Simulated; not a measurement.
**The hydrogen on a lattice site H_F in KF (Fm-3m) at charge −1**

Wanted: the geometry of H_F at charge −1 in KF (Fm-3m), and the states that it brings. We take a cell of 54 host atoms with 1 F taken out and 1 H put in.

Program: an electronic-structure code. Level of theory: plane-wave PAW DFT, PBEsol and HSE06; relaxation and single points of a defect supercell at fixed charge in a uniform background. Results are calculated unless marked as measured.

## (1) Starting point

The cell holds 54 atoms: 27 K, 26 F and 1 H. Its edges and angles: a = 11.262 Å, b = 11.262 Å, c = 11.262 Å, α = 60.0°, β = 60.0°, γ = 60.0°. It derives from KF (space group Fm-3m). Nearest the centre at fractional (0.500, 0.500, 0.500): H28 at 0.00 Å, K29 at 2.65 Å, K35 at 2.65 Å, K51 at 2.65 Å, K47 at 2.65 Å, K45 at 2.65 Å, K33 at 2.65 Å, F12 at 3.75 Å. The cell carries charge −1.

As a file:

```xyz
54
Lattice="0.0000 7.9632 7.9632 7.9632 0.0000 7.9632 7.9632 7.9632 0.0000" Properties=species:S:1:pos:R:3 pbc="T T T"
K     0.0000    0.0000    0.0000
F     2.6544    2.6544    2.6544
K     2.6544    2.6544    0.0000
F     5.3088    5.3088    2.6544
K     5.3088    5.3088    0.0000
F     7.9632    7.9632    2.6544
K     2.6544    0.0000    2.6544
F     5.3088    2.6544    5.3088
K     5.3088    2.6544    2.6544
F     7.9632    5.3088    5.3088
K     7.9632    5.3088    2.6544
F    10.6177    7.9632    5.3088
K     5.3088    0.0000    5.3088
F     7.9632    2.6544    7.9632
K     7.9632    2.6544    5.3088
F    10.6177    5.3088    7.9632
K    10.6177    5.3088    5.3088
F    13.2721    7.9632    7.9632
K     0.0000    2.6544    2.6544
F     2.6544    5.3088    5.3088
K     2.6544    5.3088    2.6544
F     5.3088    7.9632    5.3088
K     5.3088    7.9632    2.6544
F     7.9632   10.6177    5.3088
K     2.6544    2.6544    5.3088
F     5.3088    5.3088    7.9632
K     5.3088    5.3088    5.3088
H     7.9632    7.9632    7.9632
K     7.9632    7.9632    5.3088
F    10.6177   10.6177    7.9632
K     5.3088    2.6544    7.9632
F     7.9632    5.3088   10.6177
K     7.9632    5.3088    7.9632
F    10.6177    7.9632   10.6177
K    10.6177    7.9632    7.9632
F    13.2721   10.6177   10.6177
K     0.0000    5.3088    5.3088
F     2.6544    7.9632    7.9632
K     2.6544    7.9632    5.3088
F     5.3088   10.6177    7.9632
K     5.3088   10.6177    5.3088
F     7.9632   13.2721    7.9632
K     2.6544    5.3088    7.9632
F     5.3088    7.9632   10.6177
K     5.3088    7.9632    7.9632
F     7.9632   10.6177   10.6177
K     7.9632   10.6177    7.9632
F    10.6177   13.2721   10.6177
K     5.3088    5.3088   10.6177
F     7.9632    7.9632   13.2721
K     7.9632    7.9632   10.6177
F    10.6177   10.6177   13.2721
K    10.6177   10.6177   10.6177
F    13.2721   13.2721   13.2721
```

Known beforehand: the electronic dielectric constant, 2.02, and the static one, 6.21, from a response run on this crystal (DFPT, PBEsol) at that run's own cell.

The cell's shortest repeat is 11.3 Å.

The total moment is held at 1 μB.

## (2) Relaxing the atoms, PBEsol

Each atom starts 0.05 Å or so off its site in a random direction: a symmetric start keeps its symmetry, and would miss off-centre moves and Jahn–Teller distortions. Forces are taken at one point at (¼, ¼, ¼). The cell holds 1 electron more than the neutral one, with a uniform background that keeps it neutral on the whole. The electron count is odd, so at least one spin is unpaired; this run locks the moment at 1 μB.

The input, qm1_M1.relax/input.yaml:

```yaml
crystal:
  lattice:
    - [0.0, 2.6544134, 2.6544134]
    - [2.6544134, 0.0, 2.6544134]
    - [2.6544134, 2.6544134, 0.0]
  atoms:
    - { symbol: K, position: [0.0, 0.0, 0.0] }
    - { symbol: F, position: [0.5, 0.5, 0.5] }
  supercell: [3, 3, 3]
  defects: [{ substitution: { at: 27, symbol: H } }]
total_charge: -1
basis:
  ecutwfc: 420
  xc_grid: 2
hamiltonian:
  xc: pbesol
  pseudopotentials: { kind: paw, paw: { folder: soft_1 }, xc_functional: pbe }
kpoints:
  mp_grid: { grid: [1, 1, 1], shift: [0.25, 0.25, 0.25] }
magnetization:
  spin_polarized: true
  initial_magnetization: 1
  spin_locking: { lock_magnetization: hard }
scf:
  occupations: { method: fixed }
  max_iter: 80
output:
  forces: true
  charged_corrections:
    epsilon: 2.02
    static_epsilon: 6.21
    defect_position: [0.5, 0.5, 0.5]
relax:
  f_tol: 0.02
  max_steps: 60
  random_displacement: { amplitude: 0.05, seed: 1190 }
checkpoint:
  write: "../qm1_M1.relax.run"
  compress: false
  write_wavefunctions: true
  write_every: 100000
```

Started as:

```
> dft run input.yaml --threads 8 --pin off --max-ram 18841MiB --backend cpu --events-out ev --progress --plain --runs-dir out
```

Numbers of over 12 decimals in the logs are rounded to 6 here.

Log:

```text
[... repeated set-up lines and file paths are left out, and long positions are rounded to six places ...]
Engine: dft, aarch64-unknown-linux-gnu
Pseudopotentials: kind: paw
Pseudopotential: K, paw, valence charge 9, recommended cutoff 420 eV (normal), soft_1/K.paw
Pseudopotential: F, paw, valence charge 7, recommended cutoff 420 eV (normal), soft_1/F.paw
Pseudopotential: H, paw, valence charge 1, recommended cutoff 420 eV (normal), soft_1/H.paw
Functional definition: PBEsol
  exchange = pbesol_x
  correlation = pbesol_c
Crystal: 54 atoms, lattice volume = 1009.949 Å³
Basis set: ecut = 420 eV, 19795 PW (Γ), exchange–correlation on 160×160×160 points (8 copies of the dense FFT grid, shifted against one another)
Bands: 268, of which v1, the nominal top of the filled ones, is band 214 counted from 1 (213 counted from 0)
Symmetry: 1 space group operations
k-points: 1
Non-local potential: K, projectors of the file, l = 0: 3, l = 1: 2, l = 2: 2
Non-local potential: F, projectors of the file, l = 0: 2, l = 1: 2, l = 2: 1
Non-local potential: H, projectors of the file, l = 0: 2, l = 1: 1
PAW form: soft (Blöchl's): semilocal exchange-correlation on the pseudo side does not see the compensation charge
PAW frozen core: K, regenerated for the run's functional, and the local potential with it (the file was generated under x = pbe(κ = 0.804, μ = 0.219515), c = pbe(β = 0.066725))
PAW frozen core: F, regenerated for the run's functional, and the local potential with it (the file was generated under x = pbe(κ = 0.804, μ = 0.219515), c = pbe(β = 0.066725))
PAW one-centre angular grid: K, 110 points (default); XC on 64 Gauss nodes
PAW one-centre angular grid: F, 110 points (default); XC on 64 Gauss nodes
PAW one-centre angular grid: H, 110 points (default); XC on 64 Gauss nodes
Initial density: superposition of atomic densities (chi_scale 0.1, normalization cell, long waves kept (reshape's long-wave potential 0.44 eV rms))
Starting moments: Σ|m| = 1 μB on 54 of 54 sites
Initial wavefunctions: pseudopotential atomic-orbital guess
Functional: x = pbesol(κ = 0.804, μ = 0.123457), c = pbesol(β = 0.046)
SCF iter   1: F=—  HF=-61925.183127 eV  |F-HF|=—  |Δ(HF+E_count)|=         —  Δρ=1.16e-1 (↑1.16e-1 ↓1.15e-1)  dr2=4.87e2  dr2_m=4.02e-2  M=1.000 μB ∫|m|=1.027 μB  β_m=0.30  ethr=3.10e-3  ⟨swp⟩=5.0  Hψ=1562  notcnv=0  defer=102
preconditioner: auto → Resta (q_TF=auto, 2.364 Å⁻¹)  ε∞=3.3  [insulator: Δε(μ)=0.191 eV  Ē_g=14.945 eV  n_scr=228 (ndim 8)  ℏωp=22.6 eV  f_vac=0.000  ε∞_Penn≈3.3]
spin=Collinear: Resta preconditioning applied to the charge; magnetization (m = ρ↑ − ρ↓) channel mixes plain (no charge-response kernel on spin).
SCF iter   2: F=—  HF=-61827.121058 eV  |F-HF|=—  |Δ(HF+E_count)|=    9.81e1  Δρ=1.92e-2 (↑1.86e-2 ↓1.92e-2)  dr2=2.18e1  dr2_m=7.10e-3  M=1.000 μB ∫|m|=1.005 μB  β_m=0.32  ethr=3.10e-3  ⟨swp⟩=4.0  Hψ=1456  notcnv=0  defer=102
SCF iter   3: F=—  HF=-61822.771006 eV  |F-HF|=—  |Δ(HF+E_count)|=    4.35e0  Δρ=1.27e-2 (↑1.20e-2 ↓1.27e-2)  dr2=8.54e0  dr2_m=4.74e-3  M=1.000 μB ∫|m|=1.009 μB  β_m=0.61  ethr=3.10e-3  ⟨swp⟩=3.0  Hψ=1007  notcnv=0  defer=101
SCF iter   4: F=—  HF=-61820.766612 eV  |F-HF|=—  |Δ(HF+E_count)|=    2.00e0  Δρ=4.08e-3 (↑3.93e-3 ↓4.08e-3)  dr2=4.48e-1  dr2_m=3.20e-4  M=1.000 μB ∫|m|=1.028 μB  β_m=0.71  ethr=2.00e-3  ⟨swp⟩=3.5  Hψ=1012  notcnv=0  defer=104
SCF iter   5: F=—  HF=-61820.880027 eV  |F-HF|=—  |Δ(HF+E_count)|=   1.13e-1  Δρ=2.57e-3 (↑2.54e-3 ↓2.57e-3)  dr2=1.70e-1  dr2_m=5.58e-5  M=1.000 μB ∫|m|=1.036 μB  β_m=0.63  ethr=1.05e-4  ⟨swp⟩=4.5  Hψ=956  notcnv=0  defer=105
SCF iter   6: F=—  HF=-61820.877691 eV  |F-HF|=—  |Δ(HF+E_count)|=   2.34e-3  Δρ=4.30e-4 (↑4.30e-4 ↓4.22e-4)  dr2=7.87e-3  dr2_m=1.09e-5  M=1.000 μB ∫|m|=1.040 μB  β_m=0.82  ethr=3.98e-5  ⟨swp⟩=2.0  Hψ=949  notcnv=0  defer=105
SCF iter   7: F=—  HF=-61820.892508 eV  |F-HF|=—  |Δ(HF+E_count)|=   1.48e-2  Δρ=1.13e-4 (↑1.13e-4 ↓1.11e-4)  dr2=7.05e-4  dr2_m=1.72e-6  M=1.000 μB ∫|m|=1.042 μB  β_m=0.91  ethr=1.84e-6  ⟨swp⟩=3.5  Hψ=763  notcnv=0  defer=105
SCF iter   8: F=—  HF=-61820.893141 eV  |F-HF|=—  |Δ(HF+E_count)|=   6.33e-4  Δρ=6.37e-5 (↑6.37e-5 ↓6.25e-5)  dr2=1.14e-4  dr2_m=8.58e-8  M=1.000 μB ∫|m|=1.041 μB  β_m=0.85  ethr=1.65e-7  ⟨swp⟩=2.5  Hψ=813  notcnv=0  defer=105
SCF iter   9: F=—  HF=-61820.893152 eV  |F-HF|=—  |Δ(HF+E_count)|=   1.13e-5  Δρ=3.70e-5 (↑3.70e-5 ↓3.63e-5)  dr2=3.57e-5  dr2_m=2.92e-8  M=1.000 μB ∫|m|=1.041 μB  β_m=0.74  ethr=2.67e-8  ⟨swp⟩=2.0  Hψ=808  notcnv=0  defer=105
SCF iter  10: F=-61820.893152 eV  HF=-61820.893152 eV  |F-HF|=2.29e-7  |Δ(HF+E_count)|=   3.06e-7  Δρ=5.14e-6 (↑5.14e-6 ↓4.64e-6)  dr2=9.62e-7  dr2_m=7.83e-9  M=1.000 μB ∫|m|=1.041 μB  ethr=2.34e-9  ⟨swp⟩=2.0  Hψ=1354  notcnv=0
SCF 1 converged in 10 iterations: F = -61820.893152 eV  dr2 = 9.62e-7
  greatest PAW one-centre occupation: 0.987 electrons in one spin orbital (limit 2), on the K atom at site 38 (counted from 0), in its partial waves of l = 0
relax step   1: F+E_penalty+E_count = -61820.89315225 eV  Δ(F+E_penalty+E_count) = +0.000e0 eV  max|allowed force component| = 2.654e-1 eV/Å  Δτ_max = 0.0000 Å  (10 SCF iters, dr2 threshold 1.00e-5 eV, accepted)
[... the SCF cycles and remarks between the steps are left out from here to the last step ...]
relax step   2: F+E_penalty+E_count = -61820.95317726 eV  Δ(F+E_penalty+E_count) = -6.003e-2 eV  max|allowed force component| = 3.627e-1 eV/Å  Δτ_max = 0.1939 Å  (8 SCF iters, dr2 threshold 4.40e-6 eV, accepted)
relax step   3: F+E_penalty+E_count = -61821.11406381 eV  Δ(F+E_penalty+E_count) = -1.609e-1 eV  max|allowed force component| = 2.301e-2 eV/Å  Δτ_max = 0.0999 Å  (7 SCF iters, dr2 threshold 8.22e-6 eV, accepted)
SCF iter   1: F=—  HF=-61821.114857 eV  |F-HF|=—  |Δ(HF+E_count)|=         —  Δρ=3.44e-4 (↑3.44e-4 ↓3.32e-4)  dr2=3.78e-3  dr2_m=1.30e-6  M=1.000 μB ∫|m|=1.041 μB  β_m=0.30  ethr=1.18e-5  ⟨swp⟩=5.0  Hψ=962  notcnv=0  defer=104
SCF iter   2: F=—  HF=-61821.113969 eV  |F-HF|=—  |Δ(HF+E_count)|=   8.88e-4  Δρ=2.23e-4 (↑2.23e-4 ↓2.14e-4)  dr2=1.59e-3  dr2_m=5.97e-7  M=1.000 μB ∫|m|=1.041 μB  β_m=0.56  ethr=8.85e-7  ⟨swp⟩=1.0  Hψ=572  notcnv=0  defer=104
SCF iter   3: F=—  HF=-61821.113367 eV  |F-HF|=—  |Δ(HF+E_count)|=   6.02e-4  Δρ=3.24e-5 (↑3.24e-5 ↓3.23e-5)  dr2=1.87e-5  dr2_m=1.40e-8  M=1.000 μB ∫|m|=1.041 μB  β_m=0.67  ethr=3.71e-7  ⟨swp⟩=2.0  Hψ=806  notcnv=0  defer=104
SCF iter   4: F=—  HF=-61821.114818 eV  |F-HF|=—  |Δ(HF+E_count)|=   1.45e-3  Δρ=1.27e-5 (↑1.27e-5 ↓1.26e-5)  dr2=4.57e-6  dr2_m=1.17e-9  M=1.000 μB ∫|m|=1.041 μB  β_m=0.64  ethr=4.37e-9  ⟨swp⟩=2.0  Hψ=810  notcnv=0  defer=101
SCF iter   5: F=—  HF=-61821.114818 eV  |F-HF|=—  |Δ(HF+E_count)|=   6.87e-7  Δρ=3.60e-6 (↑3.59e-6 ↓3.60e-6)  dr2=6.93e-7  dr2_m=2.00e-10  M=1.000 μB ∫|m|=1.041 μB  β_m=0.70  ethr=1.07e-9  ⟨swp⟩=2.0  Hψ=808  notcnv=0  defer=101
SCF iter   6: F=-61821.114818 eV  HF=-61821.114818 eV  |F-HF|=4.07e-8  |Δ(HF+E_count)|=   4.49e-8  Δρ=1.37e-6 (↑1.35e-6 ↓1.37e-6)  dr2=5.63e-8  dr2_m=3.87e-11  M=1.000 μB ∫|m|=1.041 μB  ethr=2.34e-11  ⟨swp⟩=2.0  Hψ=1633  notcnv=0
SCF 4 converged in 6 iterations: F = -61821.114818 eV  dr2 = 5.63e-8
relax step   4: F+E_penalty+E_count = -61821.11481789 eV  Δ(F+E_penalty+E_count) = -7.541e-4 eV  max|allowed force component| = 2.691e-3 eV/Å  Δτ_max = 0.0080 Å  (6 SCF iters, accepted)
NSCF: frozen V_eff on 1 k-points
the search or the solves at the SCF's close seem to have found levels that the self-consistency loop had missed (the run counts 4). By its estimate they hold under 1e-12 electrons; where the run keeps them, the occupations were computed again with them
SCF converged after 6 iterations
Stability checked in part: among states of this total moment the steps that led to this state did not find it unstable. No probe was made; neither looks for a lower state of another moment (fixed_total_moment; see scf.lower_state_search)
Magnetization: 1.0000 μB (214.0000 up, 213.0000 down)
Absolute magnetization: 1.0457 μB (∫|ρ↑−ρ↓|, with the PAW one-centre terms)
Spin contamination: 0.0003 ħ² per cell (⟨S²⟩ above its minimum at these occupations)
Per-site moments (μB) at R_I (Å): [(0.00434167, 1.093545), (0.00273548, 1.094479), (0.00416321, 1.094007), [... 51 left out ...]
Free energy (F): -61821.114818 eV
Harris-Foulkes:  -61821.114818 eV  (|F-HF|=4.07e-8)
Internal energy: -61821.114818 eV  (E = F + TS)
E sigma→0 (E₀):  -61821.114818 eV
Fermi energy:    7.731284 (↑ 7.731284, ↓ 3.756250) eV
--- Per-component energies (eV) ---
  E_band       = -3321.736062
  E_kinetic    = 12059.895529
  E_local      = -29611.171177  (includes V_loc(G=0)·N_el)
  E_nonlocal   = 2640.163045
  E_hartree    = 10658.101118
  E_xc         = -5629.812891
  E_vxc        = -7039.042920  (∫ρ·V_xc dr)
  E_paw        = -25719.980906  (= ΣΔE_a)
  E_vpaw       = -2687.801560  (= ΣTr[D̂ρ^β])
  E_aug_tail   = 0.017102  (compensation charges beyond the density's cutoff)
  E_ewald      = -26222.343048
  E_core_change = 4.016412  (= ΣΔE_core)
  E_smearing   = -0.000000  (= −TS)
  E_closure    = -0.000000  (closes the sum)
  E_deformation_potential = -12.996011  (in the stress; not in F)
  Σ components = -61821.114818   (vs F -61821.114818, Δ=0.00e0)
--- Forces (eV/Å), atoms counted from 1 ---
  atom   1  K     -0.00037675    -0.00020396    -0.00119647
  atom   2  F      0.00115600     0.00010516    -0.00003065
  [... 9 atoms left out ...]
  atom  12  F      0.00063403    -0.00029657    -0.00024367
  [... 15 atoms left out ...]
  atom  28  H      0.00055495     0.00059307    -0.00065761
  atom  29  K      0.00037712    -0.00027831     0.00035647
  atom  30  F      0.00060885     0.00015529     0.00082477
  [... 1 atom left out ...]
  atom  32  F      0.00013526    -0.00042389     0.00096169
  atom  33  K     -0.00011859     0.00269163     0.00003652
  [... 1 atom left out ...]
  atom  35  K     -0.00130643     0.00102402     0.00018128
  [... 9 atoms left out ...]
  atom  45  K      0.00189487    -0.00011265    -0.00135011
  [... 1 atom left out ...]
  atom  47  K     -0.00045499    -0.00119924     0.00037169
  [... 3 atoms left out ...]
  atom  51  K      0.00053849     0.00084692    -0.00248843
  [... 3 atoms left out ...]
  max |Σ_I F_I| component: 1.04e-4 eV/Å
--- Charged-cell corrections in eV (Makov–Payne, q = -1.000 e, ε = 6.210) ---
  F (periodic)     = -61821.114818  (uncorrected; the corrections below are reported, never added to it)
  E_corr1          = +0.333762  (monopole, q²α_M/2εL)
  F Makov-Payne    = -61820.781056  (F + E_corr1; no measured alignment; for a localised charge, not one spread in a band: unchecked)
  no potential alignment in this run, which stands beside a crystal: run the host's input off dft write-host-input, and read the two finished runs by dft place-levels (neither reads a slab, a wire or a sheet, whose cell leaves a vacuum)
--- Band table (eV) ---
  k-point 0 ↑: bands = ["-24.4886", "-24.4429", "-24.4235", "-24.4233", [... 260 left out ...] "11.7871", "11.8752", "11.9008", "12.1372"]
  k-point 0 ↓: bands = ["-24.4827", "-24.4373", "-24.4180", "-24.4179", [... 260 left out ...] "11.8779", "11.9393", "11.9600", "12.1792"]
--- Relaxed structure (4 steps of the walk, 4 accepted, 0 SCFs on fresh bases) ---
  F+E_penalty+E_count = -61821.11481789 eV   max|allowed force component| = 2.691e-3 eV/Å
  atoms:
    - { symbol: K, position: [-0.000554, 0.000605, -0.000382] }
    - { symbol: F, position: [0.166045, 0.167126, 0.166278] }
    [... 9 atoms left out ...]
    - { symbol: F, position: [0.166376, 0.500504, 0.832753] }
    [... 15 atoms left out ...]
    - { symbol: H, position: [0.499451, 0.500603, 0.499552] }
    - { symbol: K, position: [0.330418, 0.331452, 0.668692] }
    - { symbol: F, position: [0.499248, 0.500328, 0.832821] }
    [... 1 atom left out ...]
    - { symbol: F, position: [0.499361, 0.833609, 0.166612] }
    - { symbol: K, position: [0.330269, 0.669638, 0.330550] }
    [... 1 atom left out ...]
    - { symbol: K, position: [0.330328, 0.669635, 0.668729] }
    [... 9 atoms left out ...]
    - { symbol: K, position: [0.668534, 0.331465, 0.330540] }
    [... 1 atom left out ...]
    - { symbol: K, position: [0.668460, 0.331501, 0.668749] }
    [... 3 atoms left out ...]
    - { symbol: K, position: [0.668506, 0.669707, 0.330523] }
    [... 3 atoms left out ...]
```

Wall time 42 s (8 threads of Arm Neoverse V2, shared host); peak memory 3 GiB.

Relaxation path:

| step | energy less that of the first step (eV) | largest force component (eV/Å) |
| --- | --- | --- |
| 1 | 0.0000 | 0.2654 |
| 2 | -0.0600 | 0.3627 |
| 3 | -0.2209 | 0.0230 |
| 4 | -0.2217 | 0.0027 |

The atoms that moved most (Å, from the sites as typed, ahead of the random displacement, the mean shift of all atoms taken out):

| atom | dx | dy | dz | length |
| --- | --- | --- | --- | --- |
| K51 | 0.000 | -0.001 | 0.039 | 0.039 |
| K33 | 0.000 | -0.039 | 0.000 | 0.039 |
| K45 | -0.039 | 0.000 | 0.000 | 0.039 |
| K35 | 0.038 | 0.000 | 0.000 | 0.038 |
| K47 | 0.000 | 0.038 | 0.000 | 0.038 |
| K29 | 0.000 | 0.000 | -0.038 | 0.038 |
| F26 | 0.004 | 0.003 | 0.002 | 0.005 |
| F22 | 0.003 | 0.003 | 0.003 | 0.005 |

The largest force component ends at 0.0027 eV/Å, within the tolerance of 0.02 eV/Å. The energy fell by 0.22 eV, counted from the randomly displaced start.

Neighbours of H28 at the end:

| atom | distance (Å) |
| --- | --- |
| K45 | 2.693 |
| K51 | 2.693 |
| K29 | 2.693 |
| K33 | 2.693 |
| K47 | 2.693 |
| K35 | 2.693 |
| F26 | 3.748 |
| F34 | 3.749 |
| F46 | 3.749 |
| F10 | 3.750 |
| F44 | 3.750 |
| F32 | 3.750 |
| F22 | 3.750 |
| F30 | 3.750 |
| F16 | 3.751 |
| F40 | 3.751 |

(Part 1 of 3 ends here.)

[Logs are printed without paths, hosts, clocks, repeated set-up lines and the standing remarks that a program may print on its own settings, such as how far it seeks lower states.]

[Hosts, paths, dates, database ids (printed as entryN), source tags and the programs' standing remarks are cut or masked in the printed files.]

[A defect's name tells the site on which it was built; relaxed atoms can leave that site.]

[For some hosts the program warned that the k-mesh of the response run may be too coarse for force constants and the static dielectric constant; such warnings are not shown here.]
